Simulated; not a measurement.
# BaTiO3 (Barioperovskite): band gap by G0W0 on LDA

How far does one-shot GW move the LDA gap of BaTiO3 (Barioperovskite)?

Main program and level: unnamed code; LDA, then G0W0 on it, plane waves, PAW.

Report form: the programs' logs are mostly left out.

In doubt: masses and optical values from hybrid runs of this build are listed as unsure (in some of the runs), which bears on the screening that GW takes from such a start.

## Step 1: The starting structure

Symmetry: Amm2, No. 38, orthorhombic system. Conventional cell: a = 3.986 Å, b = 5.674 Å, c = 5.690 Å, α = 90.00°, β = 90.00°, γ = 90.00°. Nearest to Ba lie 12 O at 2.77 to 2.92 Å. Ti has 6 O at 1.93 to 2.09 Å nearest. O has 2 Ti at 2.00 Å and 4 Ba at 2.77 to 2.92 Å nearest. Nearest to O lie 2 Ti at 1.93 to 2.09 Å and 4 Ba at 2.81 to 2.84 Å. Farther neighbours and most contacts between anions are not listed.

Structure file:

```cif
data_structure
_symmetry_space_group_name_H-M 'P 1'
_symmetry_Int_Tables_number 1
_cell_length_a 3.9855
_cell_length_b 4.0178
_cell_length_c 4.0178
_cell_angle_alpha 89.834
_cell_angle_beta 90.000
_cell_angle_gamma 90.000
_cell_volume 64.34
loop_
_atom_site_label
_atom_site_type_symbol
_atom_site_fract_x
_atom_site_fract_y
_atom_site_fract_z
_atom_site_occupancy
Ba1 Ba 0.00000 0.00000 0.00000 1
Ti2 Ti 0.50000 0.51240 0.51240 1
O3 O 0.00000 0.48740 0.48740 1
O4 O 0.50000 0.50524 0.99184 1
O5 O 0.50000 0.99184 0.50524 1
```

The cell and positions come from the Crystallography Open Database and are kept as given unless a step says otherwise. Spin-orbit coupling is left out unless a step names it.

The logs state that the PAW files were generated under PBE.

## Step 2: The LDA band structure

Levels along a band path and on the mesh show where this functional puts the band edges.

This step: DFT, LDA, plane waves, PAW; PAW set soft_1.

The input, input.yaml:

```yaml
crystal:
  lattice:
    - [3.9855, 0.0, 0.0]
    - [0.0, 2.8369, 2.84515]
    - [0.0, -2.8369, 2.84515]
  atoms:
    - { symbol: Ba, position: [0.0, 0.0, 0.0] }
    - { symbol: Ti, position: [0.5, 0.5124, 0.5124] }
    - { symbol: O, position: [0.0, 0.4874, 0.4874] }
    - { symbol: O, position: [0.5, 0.50524, 0.99184] }
    - { symbol: O, position: [0.5, 0.99184, 0.50524] }
kpoints:
  mp_grid: { grid: [6, 6, 6] }
  band_path:
    path:
      - [[0.0, 0.0, 0.0], [0.0, 0.5, 0.5], [0.0, 0.50144773, 0.49855227]]
      - [[0.0, 0.49855227, -0.49855227], [0.0, 0.0, 0.0], [0.5, 0.0, 0.0], [0.5, 0.49855227, -0.49855227]]
      - [[0.5, 0.50144773, 0.49855227], [0.5, 0.5, 0.5], [0.0, 0.5, 0.5]]
      - [[0.0, 0.0, 0.0], [0.0, 0.5, 0.0], [0.5, 0.5, 0.0], [0.5, 0.0, 0.0], [0.5, 0.5, 0.5]]
    npoints: 10
hamiltonian:
  xc: lda
  pseudopotentials: { kind: paw, paw: { folder: soft_1 }, xc_functional: pbe }
scf:
  occupations: { method: fermi_dirac, width: 0.02 }
  n_extra_bands: 5
output:
  eigenvalues: true
  write_density: true
  write_potential: true
  elf: true
  volumetric_format: npy
```

Started as:

```console
dft run input.yaml --threads 4 --pin off --max-ram 138240MiB --backend cuda --events-out ev --progress --plain --runs-dir out --devices 1 --max-vram 26GiB
```

The job ended after 7.5 s (1 × NVIDIA H100 80GB HBM3 (shared by 3 runs) with 4 threads of AMD EPYC 7R13 (Zen 3), shared host; peak memory 0.93 GiB).

Numbers from this step:

```yaml
filled_bands: 20
gap: 1.830 eV
valence_top_at: A_0
conduction_bottom_at: Γ
least_direct_gap: 1.988 eV
```

Over mesh and path the gap is 1.830 eV, from k = (0.500, 0.499, -0.499) to k = Γ. The least direct gap found is 1.988 eV, at k = Γ.

The electronic bands at the labelled points (eV, zero at the top of the highest nominally filled band):

| point | band 17 | band 18 | band 19 | band 20 | band 21 | band 22 | band 23 | band 24 |
| --- | --- | --- | --- | --- | --- | --- | --- | --- |
| Γ | -1.12 | -0.31 | -0.20 | -0.16 | 1.83 | 1.89 | 2.06 | 4.11 |
| halfway | -1.49 | -1.01 | -0.99 | -0.47 | 2.84 | 2.86 | 3.11 | 4.70 |
| Y | -1.64 | -0.87 | -0.83 | -0.10 | 3.56 | 3.62 | 3.97 | 4.98 |
| halfway | -1.64 | -0.87 | -0.83 | -0.10 | 3.56 | 3.62 | 3.97 | 4.98 |
| C0 | -1.64 | -0.87 | -0.83 | -0.10 | 3.56 | 3.62 | 3.97 | 4.98 |
| jump to Σ0 | -1.64 | -0.87 | -0.83 | -0.10 | 3.56 | 3.62 | 3.97 | 4.98 |
| halfway | -1.44 | -1.05 | -0.96 | -0.49 | 2.71 | 2.97 | 3.10 | 4.70 |
| Γ | -1.12 | -0.31 | -0.20 | -0.16 | 1.83 | 1.89 | 2.06 | 4.11 |
| halfway | -1.56 | -1.20 | -0.49 | -0.49 | 1.93 | 2.75 | 2.80 | 4.11 |
| Z | -1.82 | -1.73 | -0.79 | -0.74 | 2.01 | 3.52 | 3.60 | 4.09 |
| halfway | -2.17 | -0.92 | -0.59 | -0.52 | 3.32 | 3.74 | 3.82 | 5.94 |
| A0 | -2.34 | -0.05 | -0.01 | 0.00 | 4.18 | 4.23 | 4.24 | 6.66 |
| jump to E0 | -2.34 | -0.05 | -0.01 | 0.00 | 4.18 | 4.23 | 4.24 | 6.66 |
| halfway | -2.34 | -0.05 | -0.01 | 0.00 | 4.18 | 4.23 | 4.24 | 6.66 |
| T | -2.34 | -0.05 | -0.01 | 0.00 | 4.18 | 4.23 | 4.24 | 6.66 |
| halfway | -2.37 | -0.52 | -0.50 | -0.07 | 3.84 | 3.87 | 4.10 | 6.27 |
| Y | -1.64 | -0.87 | -0.83 | -0.10 | 3.56 | 3.62 | 3.97 | 4.98 |
| jump to Γ | -1.12 | -0.31 | -0.20 | -0.16 | 1.83 | 1.89 | 2.06 | 4.11 |
| halfway | -1.45 | -1.22 | -0.57 | -0.47 | 1.99 | 2.78 | 2.83 | 4.15 |
| S | -1.85 | -1.68 | -0.78 | -0.70 | 2.06 | 3.55 | 3.57 | 4.14 |
| halfway | -1.35 | -1.34 | -1.01 | -0.48 | 2.82 | 3.56 | 3.66 | 4.74 |
| R | -1.70 | -0.85 | -0.84 | -0.05 | 3.58 | 3.59 | 3.98 | 4.84 |
| halfway | -1.38 | -1.36 | -1.06 | -0.48 | 2.83 | 3.57 | 3.69 | 4.70 |
| Z | -1.82 | -1.73 | -0.79 | -0.74 | 2.01 | 3.52 | 3.60 | 4.09 |
| halfway | -2.17 | -0.92 | -0.56 | -0.52 | 3.34 | 3.77 | 3.79 | 5.94 |
| T | -2.34 | -0.05 | -0.01 | 0.00 | 4.18 | 4.23 | 4.24 | 6.66 |

Electrostatic potential energy in the ac plane of the conventional cell at fractional y = 0.000, with atoms of Ba and Ti and O within 0.2 Å of it. With pseudopotentials it is smooth inside the atoms' cores, unlike the true potential.

Ten even steps from '_' (-47 eV) to '@' (14 eV), each cell a mean:
```
____::++%%@@@@@@@@@@##==..__
__..==##%%@@@@@@@@@@%%++--..
==++**%%@@@@@@@@@@@@@@##**==
##%%%%@@@@@@@@@@@@@@@@@@%%##
@@@@@@@@@@@@@@@@@@@@@@@@@@@@
@@@@@@@@@@%%%%%%%%@@@@@@@@@@
@@@@@@@@%%**++==++##%%@@@@@@
**##@@%%**==::::--==##@@%%**
::==##%%++::::::::--**%%++--
__--**%%++::::::::--**%%==::
--==##%%**==::::--++##%%++--
**##@@@@%%**++==++##@@@@%%**
@@@@@@@@@@%%%%%%%%@@@@@@@@@@
@@@@@@@@@@@@@@@@@@@@@@@@@@@@
%%%%@@@@@@@@@@@@@@@@@@@@@@%%
****##%%@@@@@@@@@@@@@@%%##**
::--++##@@@@@@@@@@@@%%**==::
____::**%%@@@@@@@@@@##==..__
____..++%%@@@@@@@@@@##--____
```
Columns run along a (4.0 Å; values clipped at the 3rd and 97th percentile), rows up along c (5.7 Å), edges of the conventional cell, whose origin can differ from the input's. Atoms in or near the plane, at fractional coordinates: Ba at (0.00, 0.00), Ti at (0.50, 0.51), O at (0.00, 0.49).

ELF in the ac plane of the conventional cell at fractional y = 0.000, with atoms of Ba and Ti and O within 0.2 Å of it. It is the smooth field of the valence electrons, not physical close to the nuclei.

Ten even steps from '_' (0.01) to '@' (0.86), each cell a mean:
```
__--%%@@**..______--%%@@**..
**%%@@%%==________..**@@@@##
@@@@%%++..__________::##@@@@
##**==..______________::++##
::..____________________....
::::..________..________..::
##**==..__::====--..__::++##
@@@@##::::**%%%%##==..==%%@@
##%%%%--==##%%##%%**::**%%%%
==##%%====##%%##%%**::**%%**
##%%%%==::++%%%%##==::**@@%%
@@@@##--..::==++--....++%%@@
**++==..______..______::==**
......__________________....
==--::________________..::--
@@%%##--..__________..++##%%
%%@@@@##--________..++%%@@%%
::++@@@@++..______::##@@##--
__::##@@##::______==%%@@++__
```
Columns run along a (4.0 Å), rows up along c (5.7 Å), edges of the conventional cell, whose origin can differ from the input's. Atoms in or near the plane, at fractional coordinates: Ba at (0.00, 0.00), Ti at (0.50, 0.51), O at (0.00, 0.49).

## Step 3: G0W0 on the 6×6×6 mesh

G0W0 replaces the xc potential by a self-energy built once from the orbitals of the start. Levels are corrected in the window of bands that the input names, at points of the mesh.

This step: G0W0 on LDA, plane waves, PAW.

The input, input.yaml:

```yaml
crystal:
  lattice:
    - [3.9855, 0.0, 0.0]
    - [0.0, 2.8369, 2.84515]
    - [0.0, -2.8369, 2.84515]
  atoms:
    - { symbol: Ba, position: [0.0, 0.0, 0.0] }
    - { symbol: Ti, position: [0.5, 0.5124, 0.5124] }
    - { symbol: O, position: [0.0, 0.4874, 0.4874] }
    - { symbol: O, position: [0.5, 0.50524, 0.99184] }
    - { symbol: O, position: [0.5, 0.99184, 0.50524] }
kpoints:
  mp_grid: { grid: [6, 6, 6] }
hamiltonian:
  xc: lda
  pseudopotentials: { kind: paw, source: dft }
scf:
  occupations: { method: fixed }
gw:
  n_empty_bands: 648
  ecut_chi: 270.0
  qp_bands: [v2, c2]
  qp_kpoints: band_edges
  screening: { model: contour_deformation }
```

The job ended after 8.3 min (1 × NVIDIA H100 80GB HBM3 (shared by 3 runs) with 4 threads; peak memory 7.4 GiB).

This step gave:

| Property | Result |
| --- | --- |
| bands summed | 668 |
| RPA ε∞ on this mesh (eigenvalues) | 6.188, 6.299, 6.418 |
| plane waves in the screening matrix | 623 |
| q-points in the mesh | 216 |
| G0W0 gap over the corrected points | 3.498 eV |
| k of the valence top | -0.5, -0.5, -0.5 |
| k of the conduction bottom | 0, 0, 0 |
| starting gap on the mesh | 1.822 eV |
| Z at the valence top | 0.7066 |
| Z at the conduction bottom | 0.7312 |
| least direct G0W0 gap over the corrected points | 3.676 eV |

Over 36 of 52 irreducible mesh points the G0W0 gap is 3.498 eV, from k = (-0.500, -0.500, -0.500) to k = Γ. The LDA gap of this run on the mesh is 1.822 eV. The two states that bound the G0W0 gap lie that far apart at the start, so the correction of the gap is 3.498 − 1.822 = +1.676 eV. The start of this run differs from the step before in files (soft_1 PAW and hard PAW) and plane-wave cutoff (420 eV and 930 eV).

Labels follow the order of the start: v1 is the top filled band, c1 the lowest empty one; levels that stay degenerate share a row, the window can cut a multiplet, doubted levels are not marked in this list, bands outside the window were not corrected, and the list may be a part of the corrected levels. Levels before and after the correction, in eV, zero at the valence-band top of each column:

|  | conduction bottom | valence top |
| --- | --- | --- |
| Kohn-Sham | 1.82 | 0.00 |
| G0W0 | 3.50 | 0.00 |

|  | level | occupation | energy (eV) |
| --- | --- | --- | --- |
| Kohn-Sham | Γ v2 | 2 | -0.212 |
| Kohn-Sham | Γ v1 | 2 | -0.166 |
| Kohn-Sham | Γ c1 | 0 | 1.822 |
| Kohn-Sham | Γ c2 | 0 | 1.885 |
| Kohn-Sham | (-0.5 -0.5 -0.5) v2 | 2 | -0.010 |
| Kohn-Sham | (-0.5 -0.5 -0.5) v1 | 2 | 0.000 |
| Kohn-Sham | (-0.5 -0.5 -0.5) c1 | 0 | 4.186 |
| Kohn-Sham | (-0.5 -0.5 -0.5) c2 | 0 | 4.228 |
| G0W0 | Γ v2 | 2 | -0.217 |
| G0W0 | Γ v1 | 2 | -0.178 |
| G0W0 | Γ c1 | 0 | 3.498 |
| G0W0 | Γ c2 | 0 | 3.549 |
| G0W0 | (-0.5 -0.5 -0.5) v2 | 2 | -0.013 |
| G0W0 | (-0.5 -0.5 -0.5) v1 | 2 | 0.000 |
| G0W0 | (-0.5 -0.5 -0.5) c1 | 0 | 5.768 |
| G0W0 | (-0.5 -0.5 -0.5) c2 | 0 | 5.810 |

The parts of the quasiparticle energy for the two states that bound the G0W0 gap, in eV on the run's own scale (QP = start + Σx + Σc − Vxc, with Σc at the quasiparticle energy):

| edge | k | band | start | Σx | Σc | Vxc | Z | QP |
| --- | --- | --- | --- | --- | --- | --- | --- | --- |
| valence top | (-0.500, -0.500, -0.500) | 20 | 9.898 | −25.741 | 4.292 | −20.902 | 0.707 | 9.352 |
| conduction bottom | Γ | 21 | 11.720 | −12.648 | −6.748 | −20.526 | 0.731 | 12.850 |

## Step 4: Spin-orbit coupling in LDA

This run has two-component orbitals with spin-orbit coupling.

This step: DFT, LDA with spin-orbit coupling, plane waves, PAW; PAW set soft_1.

The input, input.yaml:

```yaml
crystal:
  lattice:
    - [3.9855, 0.0, 0.0]
    - [0.0, 2.8369, 2.84515]
    - [0.0, -2.8369, 2.84515]
  atoms:
    - { symbol: Ba, position: [0.0, 0.0, 0.0] }
    - { symbol: Ti, position: [0.5, 0.5124, 0.5124] }
    - { symbol: O, position: [0.0, 0.4874, 0.4874] }
    - { symbol: O, position: [0.5, 0.50524, 0.99184] }
    - { symbol: O, position: [0.5, 0.99184, 0.50524] }
kpoints:
  mp_grid: { grid: [6, 6, 6] }
  band_path:
    path:
      - [0.0, 0.0, 0.0]
      - [0.0, 0.5, 0.5]
      - [0.5, 0.0, 0.0]
      - [0.5, 0.49855227, -0.49855227]
      - [0.5, 0.50144773, 0.49855227]
    npoints: 1
hamiltonian:
  xc: lda
  pseudopotentials: { kind: paw_fr, paw: { folder: soft_1 }, xc_functional: pbe }
scf:
  occupations: { method: fixed }
  n_extra_bands: 10
magnetization:
  noncollinear: true
  spin_orbit: true
output:
  eigenvalues: true
  write_density: true
  write_potential: true
  elf: true
  volumetric_format: npy
```

Run time: 19 s. Hardware: 1 × NVIDIA H100 80GB HBM3 (shared by 3 runs) with 4 threads; peak memory 1.1 GiB; 28 s of CPU time.

This step gave:

```yaml
gap: 1.825 eV
valence_top_at: A_0
conduction_bottom_at: Γ
least_direct_gap: 1.953 eV
```

Over mesh and listed points the gap is 1.825 eV, from k = (0.500, 0.499, -0.499) to k = Γ. The least direct gap found is 1.953 eV, at k = Γ. LDA+SOC against LDA: 1.825 − 1.830 = −0.005 eV, with the same mesh, set of files (read in its fully relativistic form for the spin-orbit run) and cutoff, and both edges at the same k points. The spin-orbit run sees mesh and listed points alone, so its gap is an upper bound: the coupling can move an edge off these points, the more so as this crystal has no centre of inversion, and the change over the zone, its sign included where it is small, is not known.

## Step 5: The runs together

Each gap is the least one over the points named; times are wall times on shared hosts, not benchmarks. A G0W0 time includes the run's own self-consistent start. Runs with listed points see these and the mesh alone, so an edge that moves elsewhere is missed. Rows marked * are further runs, not shown as steps, whose inputs differ from the G0W0 step on the same start in the columns given; solver thresholds can differ too. Symmetry makes (0.500, 0.499, -0.499) and (-0.500, -0.500, -0.500) one point.

| level | mesh | files, cutoff | bands summed, screening | points | gap (eV) | valence top | conduction bottom | least direct gap (eV) | time |
| --- | --- | --- | --- | --- | --- | --- | --- | --- | --- |
| LDA | 6×6×6 | soft_1 PAW, 420 eV | - | mesh and path | 1.830 | (0.500, 0.499, -0.499) | Γ | 1.988 | 7.5 s |
| LDA+SOC | 6×6×6 | soft_1 PAW, 420 eV | - | mesh and listed points | 1.825 | (0.500, 0.499, -0.499) | Γ | 1.953 | 19 s |
| G0W0@LDA* | 6×6×6 | hard PAW, 930 eV | 188, 110 eV | 36 of 52 irreducible mesh points | 3.421 | (-0.500, -0.500, -0.500) | Γ | 3.570 | 93 s |
| G0W0@LDA* | 6×6×6 | hard PAW, 930 eV | 402, 190 eV | 36 of 52 irreducible mesh points | 3.461 | (-0.500, -0.500, -0.500) | Γ | 3.630 | 3.8 min |
| G0W0@LDA | 6×6×6 | hard PAW, 930 eV | 668, 270 eV | 36 of 52 irreducible mesh points | 3.498 | (-0.500, -0.500, -0.500) | Γ | 3.676 | 8.3 min |

## Step 6: What came out

| Property | Result |
| --- | --- |
| LDA gap over mesh and path | 1.830 eV, from k = (0.500, 0.499, -0.499) to k = Γ |
| G0W0@LDA gap over 36 of 52 irreducible mesh points | 3.498 eV, from k = (-0.500, -0.500, -0.500) to k = Γ |
| LDA+SOC gap over mesh and listed points | 1.825 eV |
| GW settings | 6×6×6 mesh, 648 empty bands, screening to 270 eV, hard PAW files |
| known limits | finite bands, screening cutoff and k mesh; no spin-orbit coupling in G0W0 |

**Reading.** Over 36 of 52 irreducible mesh points the G0W0 gap is 3.498 eV, from k = (-0.500, -0.500, -0.500) to k = Γ. The LDA gap of this run on the mesh is 1.822 eV. The two states that bound the G0W0 gap lie that far apart at the start, so the correction of the gap is 3.498 − 1.822 = +1.676 eV. The valence state moves by 9.352 − 9.898 = −0.546 eV and the conduction state by 12.850 − 11.720 = +1.130 eV, on the run's own scale; with 188 bands the edge states move by −0.091 and +1.508 eV, so the split between the edges depends on the bands and cutoff. Both edges that LDA shows over mesh and path lie at k points where levels were corrected. Levels at other points were not corrected, so a lower G0W0 gap elsewhere in the zone is not ruled out. From 188 bands and 110 eV to 668 bands and 270 eV the gap moves by 3.498 − 3.421 = +0.077 eV (rung by rung 3.421, 3.461, 3.498 eV); bands and screening cutoff rise together, so their parts are not told apart. A line in one over the bands through the two highest rungs gives 3.498 + (3.498 − 3.461) × 402 / (668 − 402) = 3.554 eV, and through the pair below 3.461 + (3.461 − 3.421) × 188 / (402 − 188) = 3.496 eV. The two differ by 0.058 eV, not under the 0.030 eV asked, so the law does not hold well over these rungs and the limit is not known. G0W0 on other starts in this series, not shown as steps and not all at these settings: 3.645 eV on HSE06 (6×6×6, hard PAW, 402 bands, 190 eV) and 3.910 eV on PBE0 (6×6×6, hard PAW, 402 bands, 190 eV). LDA+SOC against LDA: 1.825 − 1.830 = −0.005 eV, with the same mesh, set of files (read in its fully relativistic form for the spin-orbit run) and cutoff, and both edges at the same k points. The spin-orbit run sees mesh and listed points alone, so its gap is an upper bound: the coupling can move an edge off these points, the more so as this crystal has no centre of inversion, and the change over the zone, its sign included where it is small, is not known. What spin-orbit coupling does to the G0W0 levels was not computed, so no sum with the G0W0 gap is formed. The G0W0 runs are scalar-relativistic. No pair of G0W0 runs that differ in the mesh alone is shown (6×6×6 is a supercell whose nearest images lie 24 Å apart), so the error from the mesh is not known here. G0W0 is shown with one set of atomic data (hard PAW), so the error from the files is not known here.

[Paths, hosts, dates, memory and timing lines, banners, echoed tables and standing remarks are left out of the program output.]

[Logs are printed without paths, hosts, clocks, repeated set-up lines and the standing remarks that a program may print on its own settings, such as how far it seeks lower states.]

[Runs of the session that timed out or met a known fault of the program may be left out.]

[Cells called generated may have been cut or substituted from an entry of the Crystallography Open Database or the Materials Project.]

[Hosts, paths, dates, database ids (printed as entryN), source tags and the programs' standing remarks are cut or masked in the printed files.]

[Where an RPA ε∞ is given, it is that of the G0W0 mesh and is not shown converged in it. Names of k-points follow the symmetry that the program found, which can be lower than the space group named. Band edges on a path are those of the sampled points; other points can move an edge, and change direct to indirect where valleys lie close.]

[Hybrid gaps are those of their k-mesh and are not shown converged in it.]
